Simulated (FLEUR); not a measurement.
# EuSe: parallel and opposed starts, part 2 of 3

Does EuSe prefer parallel or opposed moments?

FLEUR MaX-R8.1; PBE with U = 6 eV on Eu f; all-electron FLAPW, Dirac cores, scalar-relativistic bands.

So far, largest spin moment in the muffin-tin sphere (μB): step 2 (order 1, typed as ferro +) 6.96.

## (3) Start 2: antiferro q=(0,0,1/2) +-

Another pattern of signs weighs the neighbour shells otherwise.

This order needs a doubled cell of 4 atoms. The mesh is halved along the doubled vector, so that both cells sample the same points. The k list default-1 (kpts.xml, not shown) is a Γ-centred 6×6×3 mesh.

File inp.xml:

```
<?xml version="1.0" encoding="UTF-8" standalone="no"?>
<fleurInput fleurInputVersion="0.39">
   <comment>
      EuSe
   </comment>
   <calculationSetup>
      <cutoffs Kmax="3.6" Gmax="10.8" GmaxXC="10.8" numbands="0"/>
      <scfLoop itmax="120" minDistance="0.0001" maxIterBroyd="15" imix="Anderson" alpha="0.05" precondParam="0.0" spinf="2.0" sdNocoIR="T"/>
      <coreElectrons ctail="T" frcor="F" kcrel="0" coretail_lmax="0"/>
      <xcFunctional name="pbe" relativisticCorrections="F"/>
      <magnetism jspins="2"/>
      <soc l_soc="F" theta="0.0" phi="0.0" spav="F"/>
      <expertModes spex="0" secvar="F"/>
      <geometryOptimization l_f="F" forcealpha="1.0" forcemix="BFGS" epsdisp="0.00001" epsforce="0.00001"/>
      <ldaU l_linMix="F" mixParam="0.05" spinf="1.0"/>
   </calculationSetup>
   <cell>
      <bzIntegration valenceElectrons="66.0" mode="hist" fermiSmearingEnergy="0.00183747">
         <kPointListSelection listName="default-1"/>
         <xi:include xmlns:xi="http://www.w3.org/2001/XInclude" href="kpts.xml"> </xi:include>
      </bzIntegration>
      <xi:include xmlns:xi="http://www.w3.org/2001/XInclude" href="sym.xml"> </xi:include>
      <bulkLattice scale="1.0">
         <bravaisMatrix>
            <row-1>    0.0000000000000000     5.8496472186992996     5.8496472186992996</row-1>
            <row-2>    5.8496472186992996     0.0000000000000000     5.8496472186992996</row-2>
            <row-3>   11.6992944373985992    11.6992944373985992     0.0000000000000000</row-3>
         </bravaisMatrix>
      </bulkLattice>
   </cell>
   <atomSpecies>
      <species name="Europium (7.000" element="Eu" atomicNumber="63">
         <mtSphere radius="2.8" gridPoints="925" logIncrement="0.014"/>
         <atomicCutoffs lmax="10" lnonsphr="8"/>
         <electronConfig flipSpins="F">
            <coreConfig>(1s1/2) (2s1/2) (2p1/2) (2p3/2) (3s1/2) (3p1/2) (3p3/2) (4s1/2) (3d3/2) (3d5/2) (4p1/2) (4p3/2) (4d3/2) (4d5/2)</coreConfig>
            <valenceConfig>(5s1/2) (5p1/2) (5p3/2) (6s1/2) (4f5/2) (4f7/2)</valenceConfig>
            <stateOccupation state="(4f5/2)" spinUp="3.0" spinDown="0.0"/>
            <stateOccupation state="(4f7/2)" spinUp="4.0" spinDown="0.0"/>
         </electronConfig>
         <energyParameters s="6" p="6" d="5" f="4"/>
         <ldaU l="3" U="6.0" J="0.0" l_amf="F"/>
         <lo type="SCLO" l="0" n="5" eDeriv="0"/>
         <lo type="SCLO" l="1" n="5" eDeriv="0"/>
      </species>
      <species name="Europium (-7.000" element="Eu" atomicNumber="63">
         <mtSphere radius="2.8" gridPoints="925" logIncrement="0.014"/>
         <atomicCutoffs lmax="10" lnonsphr="8"/>
         <electronConfig flipSpins="F">
            <coreConfig>(1s1/2) (2s1/2) (2p1/2) (2p3/2) (3s1/2) (3p1/2) (3p3/2) (4s1/2) (3d3/2) (3d5/2) (4p1/2) (4p3/2) (4d3/2) (4d5/2)</coreConfig>
            <valenceConfig>(5s1/2) (5p1/2) (5p3/2) (6s1/2) (4f5/2) (4f7/2)</valenceConfig>
            <stateOccupation state="(4f5/2)" spinUp="0.0" spinDown="3.0"/>
            <stateOccupation state="(4f7/2)" spinUp="0.0" spinDown="4.0"/>
         </electronConfig>
         <energyParameters s="6" p="6" d="5" f="4"/>
         <ldaU l="3" U="6.0" J="0.0" l_amf="F"/>
         <lo type="SCLO" l="0" n="5" eDeriv="0"/>
         <lo type="SCLO" l="1" n="5" eDeriv="0"/>
      </species>
      <species name="Selenium (Se)" element="Se" atomicNumber="34">
         <mtSphere radius="2.8" gridPoints="925" logIncrement="0.014"/>
         <atomicCutoffs lmax="10" lnonsphr="8"/>
         <electronConfig flipSpins="F">
            <coreConfig>(1s1/2) (2s1/2) (2p1/2) (2p3/2) (3s1/2) (3p1/2) (3p3/2)</coreConfig>
            <valenceConfig>(4s1/2) (3d3/2) (3d5/2) (4p1/2) (4p3/2)</valenceConfig>
            <stateOccupation state="(4p1/2)" spinUp="0.666667" spinDown="0.666667"/>
            <stateOccupation state="(4p3/2)" spinUp="1.333333" spinDown="1.333333"/>
         </electronConfig>
         <energyParameters s="4" p="4" d="3" f="4"/>
      </species>
   </atomSpecies>
   <atomGroups>
      <atomGroup species="Europium (7.000">
         <relPos label="                   1">.0000000000 .0000000000 .0000000000</relPos>
         <force calculate="T" relaxXYZ="TTT"/>
      </atomGroup>
      <atomGroup species="Europium (-7.000">
         <relPos label="                   2">.0000000000 .0000000000 1.000/2.000</relPos>
         <force calculate="T" relaxXYZ="TTT"/>
      </atomGroup>
      <atomGroup species="Selenium (Se)">
         <relPos label="                   3">1.000/2.000 1.000/2.000 1.000/4.000</relPos>
         <relPos label="                   4">1.000/2.000 1.000/2.000 -1.000/4.000</relPos>
         <force calculate="T" relaxXYZ="TTT"/>
      </atomGroup>
   </atomGroups>
   <output dos="F" band="F" slice="F">
      <bandDOS minEnergy="-.5*Htr" maxEnergy="0.5*Htr" sigma="0.015" storeEVData="T"/>
      <plotting iplot="0" polar="F">
         <plot TwoD="T" vec1="  1.0  0.0  0.0" vec2="  0.0  1.0  0.0" vec3="  0.0  0.0  1.0" zero="  0.0  0.0  0.0" file="plot"/>
      </plotting>
      <moessbauerParams electricFieldGradient="F" isomerShift="F" coreHyperfine="F" valenceHyperfine="F"/>
   </output>
</fleurInput>
```

File crystal.txt:

```
EuSe
&input film=F cartesian=F /
0.00000000000  3.09550000000  3.09550000000
3.09550000000  0.00000000000  3.09550000000
6.19100000000  6.19100000000  0.00000000000
1.8897261246
1.0 1.0 1.0

4
63 0.00000000000  0.00000000000  0.00000000000 : 7.000
63 0.00000000000  0.00000000000  0.50000000000 : -7.000
34 0.50000000000  0.50000000000  0.25000000000
34 0.50000000000  0.50000000000  0.75000000000

&kpt div1=6 div2=6 div3=3 gamma=T /
```

Launch:

```bash
$ OMP_NUM_THREADS=1 inpgen -f crystal.txt > inpgen.log  # inp.xml is then edited as shown
$ OMP_NUM_THREADS=1 mpirun -n 4 fleur_MPI > fleur.log
```

The log of the run:

```text
[banner, memory and clock lines left out]
Welcome to FLEUR        (www.flapw.de)
      MaX-Release 8.1          (www.max-centre.eu)

 ========== k-point set info ==========
 Selected k-point list: default-1
 k-point list type: mesh
 0 x 0 x 0
 Number of k points: 36

 ------------Calculation Setup---------------------------
 Number of PE/node        :            4
 Number of OMP-threads    :            1
 k-points in parallel     :            4
 pe's per k-point         :            1
 No of k-point loops      :            9
 Eigenvalue solver        :       lapack
 Number of basis functions:          687
 Approximate size of matrices (H+S) per k-point:         0.007 GB
 Iteration:     1   Distance:       5.01913057 me/bohr^3
 Iteration:     2   Distance:       4.60431043 me/bohr^3
 Iteration:     3   Distance:       2.27105499 me/bohr^3
 Iteration:     4   Distance:       1.06224725 me/bohr^3
 Iteration:     5   Distance:       0.94782158 me/bohr^3
 Iteration:     6   Distance:       0.40167950 me/bohr^3
 Iteration:     7   Distance:       0.23893832 me/bohr^3
 Iteration:     8   Distance:       0.05372177 me/bohr^3
 Iteration:     9   Distance:       0.01672168 me/bohr^3
 Iteration:    10   Distance:       0.01703316 me/bohr^3
 Iteration:    11   Distance:       0.00337352 me/bohr^3
 Iteration:    12   Distance:       0.00132218 me/bohr^3
 Iteration:    13   Distance:       0.00041242 me/bohr^3
 Iteration:    14   Distance:       0.00009521 me/bohr^3

 ********************************************************************
 Run finished successfully
 Stop message:
   all done
 ********************************************************************

--- out.xml (last complete iteration) ---
<iteration numberForCurrentRun="   14" overallNumber="   14">
         [... left out ...]
         <bandgap value="2.0770622093" units="eV"/>
         <sumValenceSingleParticleEnergies value="-36.1832442757" units="Htr"/>
         <FermiEnergy value="0.2089235922" units="Htr"/>
         <valenceDensity>
            <mtCharges spin="1">
               <mtCharge atomType="1" total="11.0573386" s="1.0403175" p="2.9346441" d="0.1682684" f="6.9118412"/>
               <mtCharge atomType="2" total="4.0871461" s="1.0311887" p="2.9050884" d="0.1323832" f="0.0162225"/>
               <mtCharge atomType="3" total="7.8148247" s="0.8938727" p="1.9105281" d="5.0041784" f="0.0042789"/>
            </mtCharges>
            <mtCharges spin="2">
               <mtCharge atomType="1" total="4.0871459" s="1.0311887" p="2.9050884" d="0.1323830" f="0.0162225"/>
               <mtCharge atomType="2" total="11.0573392" s="1.0403176" p="2.9346441" d="0.1682689" f="6.9118412"/>
               <mtCharge atomType="3" total="7.8148247" s="0.8938727" p="1.9105281" d="5.0041784" f="0.0042789"/>
            </mtCharges>
            <spinDependentCharge spin="1" total="33.0000000" interstitial="2.2258658" mtSpheres="30.7741342"/>
            <spinDependentCharge spin="2" total="33.0000000" interstitial="2.2258655" mtSpheres="30.7741345"/>
            <totalCharge value="66.0000000000"/>
         </valenceDensity>
         [... left out ...]
         <magneticMomentsInMTSpheres units="muBohr">
            <globalMagMoment atomType="1" vec="0.00000   0.00000   6.97019"/>
            <localMagMoment atomType="1" vec="0.00000   0.00000   6.97019"/>
            <globalMagMoment atomType="2" vec="0.00000   0.00000  -6.97020"/>
            <localMagMoment atomType="2" vec="0.00000   0.00000  -6.97020"/>
            <globalMagMoment atomType="3" vec="0.00000   0.00000   0.00000"/>
            <localMagMoment atomType="3" vec="0.00000   0.00000   0.00000"/>
         </magneticMomentsInMTSpheres>
         [... left out ...]
         <totalEnergy value="   -26565.7072726882" units="Htr">
            <sumOfEigenvalues value="   -16160.5653503181">
               <coreElectrons value="-16124.3821060424"/>
               <valenceElectrons value="-36.1832442757"/>
            </sumOfEigenvalues>
            <densityCoulombPotentialIntegral value="-43872.2043724762"/>
            <densityEffectivePotentialIntegral value="-44738.7362479381"/>
            <chargeDenXCDenIntegral value="-663.7545194136"/>
            <FockExchangeEnergyValence value="0.0000000000"/>
            <FockExchangeEnergyCore value="0.0000000000"/>
         [... left out ...]
            <dftUCorrection value="-1.5048552024"/>
            <tkbTimesEntropy value="0.0000000000"/>
            <freeEnergy value="-26565.7072726882"/>
            <extrapolationTo0K value="-26565.7072726882"/>
         </totalEnergy>
         [... left out ...]
         <ldaUDensityMatrixConvergence>
            <distance spin="1" distance="0.000002"/>
            <distance spin="2" distance="0.000002"/>
         </ldaUDensityMatrixConvergence>
         <densityConvergence units="me/bohr^3">
            <chargeDensity spin="1" distance="0.0000534991"/>
            <chargeDensity spin="2" distance="0.0000517443"/>
            <overallChargeDensity distance="0.0000952107"/>
            <spinDensity distance="0.0000448795"/>
         </densityConvergence>
      </iteration>
```

Run time: 44 s. Hardware: 4 MPI ranks of Intel Xeon 6975P-C (Granite Rapids), shared host; peak memory 0.53 GiB.

Spin moment in the muffin-tin sphere by atom:

```tsv
atom	spin moment in the muffin-tin sphere (μB)
Eu1	6.97
Eu2	-6.97
Se3	0.00
Se4	0.00
```

Numbers from this step:

* free energy: -722889.7215 eV
* program's band gap on this mesh (in a metal only a level spacing): 2.077 eV
* magnetization: 0 μB
* final state: antiferromagnetic

It lies 1.48 meV a seeded atom under the first start, and its largest moment is 6.97 μB against 6.96 μB.

## (4) Order 3, typed as antiferro q=(0,1/2,1/2) +-

Another pattern of signs weighs the neighbour shells otherwise.

The cell is doubled to 4 atoms to hold this order. The mesh is halved along the doubled vector, so that both cells sample the same points. The k list default-1 (kpts.xml, not shown) is a Γ-centred 6×3×6 mesh.

Changes to inp.xml since step 3:

```diff
@@ -25,4 +25,4 @@
             <row-1>    0.0000000000000000     5.8496472186992996     5.8496472186992996</row-1>
-            <row-2>    5.8496472186992996     0.0000000000000000     5.8496472186992996</row-2>
-            <row-3>   11.6992944373985992    11.6992944373985992     0.0000000000000000</row-3>
+            <row-2>   11.6992944373985992     0.0000000000000000    11.6992944373985992</row-2>
+            <row-3>   11.6992944373985992     5.8496472186992996     5.8496472186992996</row-3>
          </bravaisMatrix>
@@ -77,3 +77,3 @@
       <atomGroup species="Europium (-7.000">
-         <relPos label="                   2">.0000000000 .0000000000 1.000/2.000</relPos>
+         <relPos label="                   2">.0000000000 1.000/2.000 .0000000000</relPos>
          <force calculate="T" relaxXYZ="TTT"/>
@@ -81,4 +81,7 @@
       <atomGroup species="Selenium (Se)">
-         <relPos label="                   3">1.000/2.000 1.000/2.000 1.000/4.000</relPos>
-         <relPos label="                   4">1.000/2.000 1.000/2.000 -1.000/4.000</relPos>
+         <relPos label="                   3">1.000/2.000 .0000000000 1.000/2.000</relPos>
+         <force calculate="T" relaxXYZ="TTT"/>
+      </atomGroup>
+      <atomGroup species="Selenium (Se)">
+         <relPos label="                   4">1.000/2.000 1.000/2.000 1.000/2.000</relPos>
          <force calculate="T" relaxXYZ="TTT"/>
```

File crystal.txt:

```
EuSe
&input film=F cartesian=F /
0.00000000000  3.09550000000  3.09550000000
6.19100000000  0.00000000000  6.19100000000
6.19100000000  3.09550000000  3.09550000000
1.8897261246
1.0 1.0 1.0

4
63 0.00000000000  0.00000000000  0.00000000000 : 7.000
63 0.00000000000  0.50000000000  0.00000000000 : -7.000
34 0.50000000000  0.00000000000  0.50000000000
34 0.50000000000  0.50000000000  0.50000000000

&kpt div1=6 div2=3 div3=6 gamma=T /
```

The log of the run:

```text
[banner, memory and clock lines left out]
Welcome to FLEUR        (www.flapw.de)
      MaX-Release 8.1          (www.max-centre.eu)

 ========== k-point set info ==========
 Selected k-point list: default-1
 k-point list type: mesh
 0 x 0 x 0
 Number of k points: 36

 [... set-up left out ...]
 Iteration:     1   Distance:       5.02147495 me/bohr^3
 Iteration:     2   Distance:       4.60633083 me/bohr^3
 Iteration:     3   Distance:       2.27188690 me/bohr^3
 Iteration:     4   Distance:       1.06213083 me/bohr^3
 Iteration:     5   Distance:       0.94754671 me/bohr^3
[...]
[... left out ...]
            <freeEnergy value="-26565.7070150986"/>
            <extrapolationTo0K value="-26565.7070150986"/>
         </totalEnergy>
         [... left out ...]
         <ldaUDensityMatrixConvergence>
            <distance spin="1" distance="0.000001"/>
            <distance spin="2" distance="0.000001"/>
         </ldaUDensityMatrixConvergence>
         <densityConvergence units="me/bohr^3">
            <chargeDensity spin="1" distance="0.0000471519"/>
            <chargeDensity spin="2" distance="0.0000471519"/>
            <overallChargeDensity distance="0.0000858342"/>
            <spinDensity distance="0.0000390599"/>
         </densityConvergence>
      </iteration>
```

The job ended after 52 s (4 MPI ranks; peak memory 0.53 GiB; 3.5 min of CPU time).

Spin moment in the muffin-tin sphere by atom:

```tsv
atom	spin moment in the muffin-tin sphere (μB)
Eu1	6.96
Eu2	-6.96
Se3	0.02
Se4	-0.02
```

Numbers from this step:

```
free energy                                                       : -722889.7145 eV
program's band gap on this mesh (in a metal only a level spacing) : 2.003 eV
magnetization                                                     : 0 μB
final state                                                       : antiferromagnetic
```

It lies 2.02 meV a seeded atom over the first start, and its largest moment is 6.96 μB against 6.96 μB.

(Continued in part 3 of 3.)

[Logs and program files are shortened in this print: banners, set-up blocks, solver, clock and traceback lines can be left out without a mark of their own.]

[Logs are printed without paths, hosts, clocks, repeated set-up lines and the standing remarks that a program may print on its own settings, such as how far it seeks lower states.]

[Hosts, paths, dates, database ids (printed as entryN), source tags and the programs' standing remarks are cut or masked in the printed files.]

[Where a cell is said to come from a database of computed structures, the database is the Materials Project.]
